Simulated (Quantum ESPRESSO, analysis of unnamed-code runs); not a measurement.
# A hop of Be in Be2C (Fm-3m), charge −2 (Quantum ESPRESSO)

How high is the barrier when Be changes place in Be2C (Fm-3m)? The case: V_Be hop (2.2 Å), charge −2, in a cell of 81 host atoms with 1 Be taken out.

Main program and level: Quantum ESPRESSO 7.5; Quantum ESPRESSO plane-wave DFT, PBEsol, GBRV 1.5 PBEsol potentials; nudged elastic band between two relaxed defect structures at fixed charge in a uniform background.

## Step 1: Set-up

The cell holds 80 atoms: 53 Be and 27 C. Cell: a = 9.144 Å, b = 9.144 Å, c = 9.144 Å, α = 60.0°, β = 60.0°, γ = 60.0°. It derives from Be2C (space group Fm-3m). Nearest the centre at fractional (0.333, 0.333, 0.500): Be4 at 1.07 Å, C44 at 1.52 Å, C41 at 1.54 Å, Be32 at 2.38 Å, Be14 at 2.39 Å, Be17 at 2.40 Å, Be13 at 2.40 Å, Be10 at 2.41 Å. The cell carries charge −2.

The cell's shortest repeat is 9.1 Å.

## Step 2: Relaxation of the start point, charge −2

A barrier is counted from a minimum, so both ends are relaxed first. Small random displacements break the symmetry of the ideal sites, so that the defect can distort if it gains by it. The charge of −2 is set by the electron count, and a uniform background keeps the cell neutral.

pw.in

```
&CONTROL
  calculation = 'relax'
  prefix = 'pwscf'
  outdir = './tmp'
  pseudo_dir = './pseudo'
  tprnfor = .true.
  disk_io = 'low'
  nstep = 70
  forc_conv_thr = 0.00078
  etot_conv_thr = 0.0001
/
&SYSTEM
  ibrav = 0
  nat = 80
  ntyp = 2
  ecutwfc = 40
  ecutrho = 324
  nbnd = 165
  occupations = 'fixed'
  tot_charge = -2
  nosym = .true.
/
&ELECTRONS
  conv_thr = 8d-08
  electron_maxstep = 100
  mixing_beta = 0.5
/
&IONS
  ion_dynamics = 'bfgs'
/
ATOMIC_SPECIES
Be     9.0122 be_pbesol_v1.4.uspp.F.UPF
C     12.0110 c_pbesol_v1.2.uspp.F.UPF
CELL_PARAMETERS angstrom
   0.0000000000    6.4654437965    6.4654437965
   6.4654437965    0.0000000000    6.4654437965
   6.4654437965    6.4654437965    0.0000000000
ATOMIC_POSITIONS crystal
Be     0.2501337636    0.2467290638    0.2532850138
Be     0.0824178185    0.0809815261    0.0827507782
C      0.0012791174   -0.0028773348    0.0030726239
Be     0.2539245251    0.2479847010    0.5820292993
Be     0.0806956989    0.0858260929    0.4146959902
C     -0.0036642452    0.0023212522    0.3330526299
Be     0.2490307907    0.2480668448    0.9156037115
Be     0.0819928988    0.0856292703    0.7468759773
C     -0.0026245419   -0.0019938646    0.6689481790
Be     0.2525336676    0.5817510720    0.2470590910
Be     0.0834245797    0.4141578139    0.0820617121
C      0.0015802747    0.3293502623    0.0015763989
Be     0.2507294570    0.5800494379    0.5864748802
Be     0.0872460439    0.4144994465    0.4157769842
C      0.0033702610    0.3334063476    0.3301560126
Be     0.2533036657    0.5803418800    0.9156110187
Be     0.0868673503    0.4147153305    0.7506194504
C      0.0032211300    0.3321198741    0.6637049553
Be     0.2526249659    0.9136079921    0.2518277705
Be     0.0834620252    0.7480524662    0.0870770573
C     -0.0023979907    0.6701967088   -0.0017231260
Be     0.2507152079    0.9152697879    0.5806053776
Be     0.0820632766    0.7481487073    0.4206375643
C     -0.0005704365    0.6631107550    0.3352435220
Be     0.2528032156    0.9182059103    0.9135273656
Be     0.0795412120    0.7517740859    0.7520005547
C      0.0019486455    0.6634784150    0.6691303256
Be     0.5859175378    0.2462501704    0.2508188354
Be     0.4147632034    0.0851895477    0.0806680669
C      0.3370612106   -0.0015759978    0.0001144296
Be     0.5844239081    0.2468073534    0.5863766532
Be     0.4157523042    0.0864977440    0.4175602036
C      0.3332787818   -0.0035833158    0.3341349367
Be     0.5841915913    0.2472826799    0.9151794232
Be     0.4178742790    0.0805173707    0.7531332008
C      0.3370686987   -0.0009500669    0.6640917392
Be     0.5854067392    0.5855886749    0.2466576015
Be     0.4134004438    0.4196160970    0.0824639750
C      0.3315613242    0.3362149203   -0.0027309033
Be     0.5869135407    0.5804354286    0.5831941518
C      0.3302916573    0.3354718864    0.3318747808
Be     0.5845602115    0.5828307766    0.9131812084
Be     0.4176566503    0.4128638342    0.7503738482
C      0.3319456444    0.3373472103    0.6652039583
Be     0.5828439864    0.9200762835    0.2468965219
Be     0.4138531620    0.7519482835    0.0859389796
C      0.3337781466    0.6696716490   -0.0035069986
Be     0.5826064679    0.9135697288    0.5838134536
Be     0.4174064572    0.7523323651    0.4128042396
C      0.3360212251    0.6640419779    0.3352271329
Be     0.5828632640    0.9144008404    0.9155413643
Be     0.4133679085    0.7504022564    0.7496746089
C      0.3355790571    0.6677586904    0.6627927964
Be     0.9165850527    0.2512908373    0.2463029737
Be     0.7464988881    0.0863588091    0.0835178309
C      0.6662118882    0.0021511986   -0.0036101559
Be     0.9146493059    0.2474003109    0.5857891436
Be     0.7463352507    0.0860768663    0.4168548704
C      0.6680107310    0.0015801933    0.3293265112
Be     0.9196954440    0.2467036556    0.9159475392
Be     0.7514177193    0.0850873977    0.7460252472
C      0.6678501031   -0.0008787914    0.6634070230
Be     0.9164803420    0.5847769719    0.2524226428
Be     0.7501719875    0.4189853986    0.0795362928
C      0.6654924794    0.3367587322    0.0005896258
Be     0.9182030567    0.5847123343    0.5844269315
Be     0.7508339543    0.4129608750    0.4193228297
C      0.6675538398    0.3355106455    0.3341787775
Be     0.9153208721    0.5826772664    0.9206073914
Be     0.7516213355    0.4128371831    0.7501557975
C      0.6656716630    0.3301963228    0.6697724937
Be     0.9193002192    0.9141299731    0.2479322903
Be     0.7485076993    0.7470348290    0.0850252441
C      0.6671484924    0.6636886759   -0.0009099356
Be     0.9194817465    0.9136860106    0.5818819447
Be     0.7462055305    0.7513629922    0.4168057665
C      0.6671956621    0.6668093207    0.3297568030
Be     0.9203764683    0.9146615307    0.9147433651
Be     0.7477539114    0.7538225865    0.7497731489
C      0.6644716658    0.6642306439    0.6688168551
K_POINTS gamma
```

The run is started by

```bash
$ OMP_NUM_THREADS=1 mpirun -n 8 pw.x -in pw.in > pw.out
```

Log:

```text
[shortened: banners, details of potentials and solvers, and blank lines are left out]
     gamma-point specific algorithms are used
     one sub-group per band group will be used
     scalapack distributed-memory algorithm (size of sub-group:  2*  2 procs)
     bravais-lattice index     =            0
     lattice parameter (alat)  =      17.2787  a.u.
     unit-cell volume          =    3647.7210 (a.u.)^3
     number of atoms/cell      =           80
     number of atomic types    =            2
     number of electrons       =       322.00
     number of Kohn-Sham states=          165
     kinetic-energy cutoff     =      40.0000  Ry
     charge density cutoff     =     324.0000  Ry
     scf convergence threshold =      8.0E-08
     mixing beta               =       0.5000
     number of iterations used =            8  plain     mixing
     energy convergence thresh.=      1.0E-04
     force convergence thresh. =      7.8E-04
     Exchange-correlation= SLA  PW   PSX  PSC
                           (   1   4  10   8   0   0   0)
     nstep                     =           70
     crystal axes: (cart. coord. in units of alat)
               a(1) = (   0.000000   0.707107   0.707107 )
               a(2) = (   0.707107   0.000000   0.707107 )
               a(3) = (   0.707107   0.707107   0.000000 )
     PseudoPot. # 1 for Be read from file:
     be_pbesol_v1.4.uspp.F.UPF
     Pseudo is Ultrasoft, Zval =  4.0
[...]
PseudoPot. # 2 for C  read from file:
     c_pbesol_v1.2.uspp.F.UPF
     Pseudo is Ultrasoft + core correction, Zval =  4.0
     atomic species   valence    mass     pseudopotential
     Be                4.00     9.01220     Be( 1.00)
     C                 4.00    12.01100     C ( 1.00)
     No symmetry found
     site n.     atom                  positions (alat units)
         1        Be     tau(   1) = (   0.3535633   0.3559708   0.3513351  )
         2        Be     tau(   2) = (   0.1157762   0.1167918   0.1155408  )
         3        C      tau(   3) = (   0.0001381   0.0030771  -0.0011301  )
         4        Be     tau(   4) = (   0.5869085   0.5911086   0.3549034  )
         5        Be     tau(   5) = (   0.3539226   0.3502948   0.1177487  )
         6        C      tau(   6) = (   0.2371451   0.2329128  -0.0009496  )
         7        Be     tau(   7) = (   0.8228393   0.8235210   0.3515011  )
         8        Be     tau(   8) = (   0.5886701   0.5860988   0.1185268  )
[...]
number of k points=     1
                       cart. coord. in units 2pi/alat
        k(    1) = (   0.0000000   0.0000000   0.0000000), wk =   2.0000000
     Dense  grid:   179762 G-vectors     FFT dimensions: ( 100, 100, 100)
     Smooth grid:    62291 G-vectors     FFT dimensions: (  72,  72,  72)
     starting charge     319.9904, renormalised to     322.0000
     Self-consistent Calculation
     iteration #  1     ecut=    40.00 Ry     beta= 0.50
     total energy              =   -1796.11044371 Ry
     estimated scf accuracy    <       7.75023758 Ry
     iteration #  2     ecut=    40.00 Ry     beta= 0.50
     total energy              =   -1797.98880967 Ry
     estimated scf accuracy    <       0.52013585 Ry
     iteration #  3     ecut=    40.00 Ry     beta= 0.50
     total energy              =   -1798.03234666 Ry
     estimated scf accuracy    <       0.11760836 Ry
[...]
estimated scf accuracy    <       0.00000127 Ry
[... 59 further cycles ...]
     iteration #  5     ecut=    40.00 Ry     beta= 0.50
     total energy              =   -1798.21379734 Ry
     estimated scf accuracy    <       0.00000001 Ry
     iteration #  6     ecut=    40.00 Ry     beta= 0.50
     total energy              =   -1798.21379734 Ry
     estimated scf accuracy    <          2.1E-09 Ry
     iteration #  7     ecut=    40.00 Ry     beta= 0.50
     End of self-consistent calculation
          k = 0.0000 0.0000 0.0000 (  7797 PWs)   bands (ev):
   -88.6884 -88.6586 -88.6577 -88.6568 -88.6564 -88.6557 -88.6546 -88.6349
   -88.6344 -88.6341 -88.6333 -88.6323 -88.6319 -88.6317 -88.6313 -88.6312
   -88.6309 -88.6307 -88.6302 -88.6194 -88.6185 -88.6174 -88.6162 -88.5762
   -88.5744 -88.5737 -88.5732 -88.5730 -88.5725 -88.5714 -88.5702 -88.5699
   -88.5690 -88.5539 -88.5537 -88.5526 -88.5496 -88.4516 -88.4506 -88.4502
   -88.4499 -88.4498 -88.4492 -88.4486 -88.4484 -88.4483 -88.4478 -88.4469
   -88.4465 -88.1091 -88.1089 -88.1086 -88.1081  -5.0100  -3.4027  -3.3605
    -3.3597  -3.3596  -3.2590  -3.2581  -3.2575  -3.1161  -2.7992  -2.7985
[...]
highest occupied, lowest unoccupied level (ev):    10.1816   12.4116
!    total energy              =   -1798.21379734 Ry
     estimated scf accuracy    <          3.1E-10 Ry
     The total energy is the sum of the following terms:
     one-electron contribution =    -717.70741392 Ry
     hartree contribution      =     280.20736513 Ry
     xc contribution           =    -366.67695903 Ry
     ewald contribution        =    -994.03678952 Ry
     convergence has been achieved in   7 iterations
     Forces acting on atoms (cartesian axes, Ry/au):
     atom    1 type  1   force =    -0.00024605    0.00023242   -0.00035227
     atom    2 type  1   force =     0.00021040    0.00025364    0.00046325
     atom    3 type  2   force =    -0.00034126   -0.00043204    0.00009559
     atom    4 type  1   force =     0.00003353   -0.00024564   -0.00092829
     atom    5 type  1   force =    -0.00029523   -0.00000244    0.00013001
     atom    6 type  2   force =    -0.00026759    0.00049900   -0.00059734
     atom    7 type  1   force =     0.00000455   -0.00001058    0.00028652
     atom    8 type  1   force =     0.00023567   -0.00009022   -0.00014611
[...]
Total force =     0.004982     Total SCF correction =     0.000049
     Energy error            =      8.7E-05 Ry
     Gradient error          =      1.2E-03 Ry/Bohr
     number of scf cycles    =   9
     number of bfgs steps    =   8
     energy             old  =   -1798.2137099088 Ry
     energy             new  =   -1798.2137973431 Ry
     CASE: energy            _new < energy            _old
     new trust radius        =       0.0024883637 bohr
     new conv_thr            =       0.0000000008 Ry
ATOMIC_POSITIONS (crystal)
Be               0.2499215176        0.2494279690        0.2493263183
Be               0.0836951070        0.0827478018        0.0831750935
C                0.0005885563       -0.0003227121       -0.0000725833
Be               0.2634296902        0.2624577198        0.5699141748
Be               0.0836238154        0.0830543858        0.4157221351
C                0.0004775956       -0.0002905423        0.3327119480
Be               0.2499598453        0.2491448923        0.9170452121
Be               0.0871532720        0.0861309176        0.7461063533
[...]
Self-consistent Calculation
     iteration #  1     ecut=    40.00 Ry     beta= 0.50
     total energy              =   -1798.21382070 Ry
     estimated scf accuracy    <       0.00002352 Ry
     iteration #  2     ecut=    40.00 Ry     beta= 0.50
     total energy              =   -1798.21382601 Ry
     estimated scf accuracy    <       0.00000730 Ry
     iteration #  3     ecut=    40.00 Ry     beta= 0.50
     total energy              =   -1798.21382756 Ry
     estimated scf accuracy    <       0.00000048 Ry
[...]
estimated scf accuracy    <       0.00000005 Ry
     iteration #  5     ecut=    40.00 Ry     beta= 0.50
     total energy              =   -1798.21382764 Ry
     estimated scf accuracy    <          7.4E-09 Ry
     iteration #  6     ecut=    40.00 Ry     beta= 0.50
     total energy              =   -1798.21382764 Ry
     estimated scf accuracy    <          1.1E-09 Ry
     iteration #  7     ecut=    40.00 Ry     beta= 0.50
     End of self-consistent calculation
          k = 0.0000 0.0000 0.0000 (  7797 PWs)   bands (ev):
   -88.6863 -88.6575 -88.6572 -88.6570 -88.6566 -88.6561 -88.6552 -88.6335
   -88.6330 -88.6329 -88.6314 -88.6312 -88.6307 -88.6306 -88.6303 -88.6302
   -88.6300 -88.6298 -88.6293 -88.6199 -88.6196 -88.6190 -88.6182 -88.5773
   -88.5750 -88.5744 -88.5743 -88.5740 -88.5736 -88.5731 -88.5728 -88.5724
   -88.5723 -88.5541 -88.5539 -88.5536 -88.5504 -88.4495 -88.4490 -88.4487
   -88.4486 -88.4485 -88.4483 -88.4480 -88.4480 -88.4479 -88.4477 -88.4475
   -88.4473 -88.1094 -88.1092 -88.1092 -88.1089  -5.0102  -3.4017  -3.3605
    -3.3600  -3.3599  -3.2594  -3.2591  -3.2587  -3.1155  -2.8000  -2.7996
[...]
highest occupied, lowest unoccupied level (ev):    10.1817   12.4115
!    total energy              =   -1798.21382764 Ry
     estimated scf accuracy    <          4.2E-10 Ry
     The total energy is the sum of the following terms:
     one-electron contribution =    -717.73461298 Ry
     hartree contribution      =     280.22050228 Ry
     xc contribution           =    -366.67742135 Ry
     ewald contribution        =    -994.02229558 Ry
     convergence has been achieved in   7 iterations
     Forces acting on atoms (cartesian axes, Ry/au):
     atom    1 type  1   force =    -0.00045715    0.00001792   -0.00029270
     atom    2 type  1   force =     0.00017735    0.00021821    0.00048824
     atom    3 type  2   force =    -0.00013017   -0.00029081   -0.00001914
     atom    4 type  1   force =     0.00001471   -0.00015384   -0.00057264
     atom    5 type  1   force =    -0.00020978    0.00017652    0.00006748
     atom    6 type  2   force =    -0.00012168    0.00011985    0.00008214
     atom    7 type  1   force =     0.00018782    0.00026852   -0.00002618
     atom    8 type  1   force =     0.00013995    0.00000020   -0.00044827
[...]
Total force =     0.003274     Total SCF correction =     0.000059
     Energy error            =      3.0E-05 Ry
     Gradient error          =      5.9E-04 Ry/Bohr
     bfgs converged in  10 scf cycles and   9 bfgs steps
     (criteria: energy <  1.0E-04 Ry, force <  7.8E-04 Ry/Bohr)
     End of BFGS Geometry Optimization
     Final energy             =   -1798.2138276370 Ry
Begin final coordinates
ATOMIC_POSITIONS (crystal)
Be               0.2499215176        0.2494279690        0.2493263183
Be               0.0836951070        0.0827478018        0.0831750935
C                0.0005885563       -0.0003227121       -0.0000725833
Be               0.2634296902        0.2624577198        0.5699141748
Be               0.0836238154        0.0830543858        0.4157221351
C                0.0004775956       -0.0002905423        0.3327119480
Be               0.2499598453        0.2491448923        0.9170452121
Be               0.0871532720        0.0861309176        0.7461063533
[...]
End final coordinates
   JOB DONE.
```

It took 2.4 min on 8 MPI ranks of Arm Neoverse N1, shared host; peak memory 1.2 GiB; 19 min of CPU time.

Step by step:

| step | energy less that of the first step (eV) |
| --- | --- |
| 0 | 0.0000 |
| 1 | -1.3956 |
| 2 | -2.0215 |
| 3 | -2.1369 |
| 4 | -2.2229 |
| 5 | -2.2560 |
| 6 | -2.2653 |
| 7 | -2.2727 |
| 8 | -2.2738 |
| 9 | -2.2743 |

The atoms that moved most (Å):

| atom | dx | dy | dz | length |
| --- | --- | --- | --- | --- |
| Be37 | 0.001 | 0.007 | -0.196 | 0.196 |
| Be31 | -0.005 | -0.194 | 0.013 | 0.194 |
| Be28 | 0.180 | -0.025 | 0.007 | 0.182 |
| Be13 | -0.170 | -0.023 | 0.016 | 0.173 |
| Be10 | 0.024 | 0.170 | -0.008 | 0.172 |
| Be4 | 0.015 | -0.017 | 0.155 | 0.157 |
| C50 | 0.059 | -0.089 | 0.057 | 0.121 |
| C44 | 0.037 | 0.078 | -0.078 | 0.117 |

Neighbours of Be4 at the end:

| atom | distance (Å) |
| --- | --- |
| C44 | 1.819 |
| C41 | 1.819 |
| C36 | 1.971 |
| C18 | 1.971 |
| Be35 | 2.151 |
| Be32 | 2.151 |
| Be14 | 2.151 |
| Be17 | 2.152 |

Numbers from this step:

```
highest filled level                                                                              : 10.18 eV
lowest empty level                                                                                : 12.41 eV
r.m.s. move of the farther half of the atoms                                                      : 0.01697 Å
largest move from the ideal geometry of this structure, a common shift of the far atoms taken out : 0.1766 Å
```

The relaxation gained 2.274 eV and ended with a largest force component of 0.015 eV/Å.

(Continued in part 2 of 3.)

[Logs are printed without paths, hosts, clocks, repeated set-up lines and the standing remarks that a program may print on its own settings, such as how far it seeks lower states.]

[Hosts, paths, dates, database ids (printed as entryN), source tags and the programs' standing remarks are cut or masked in the printed files.]
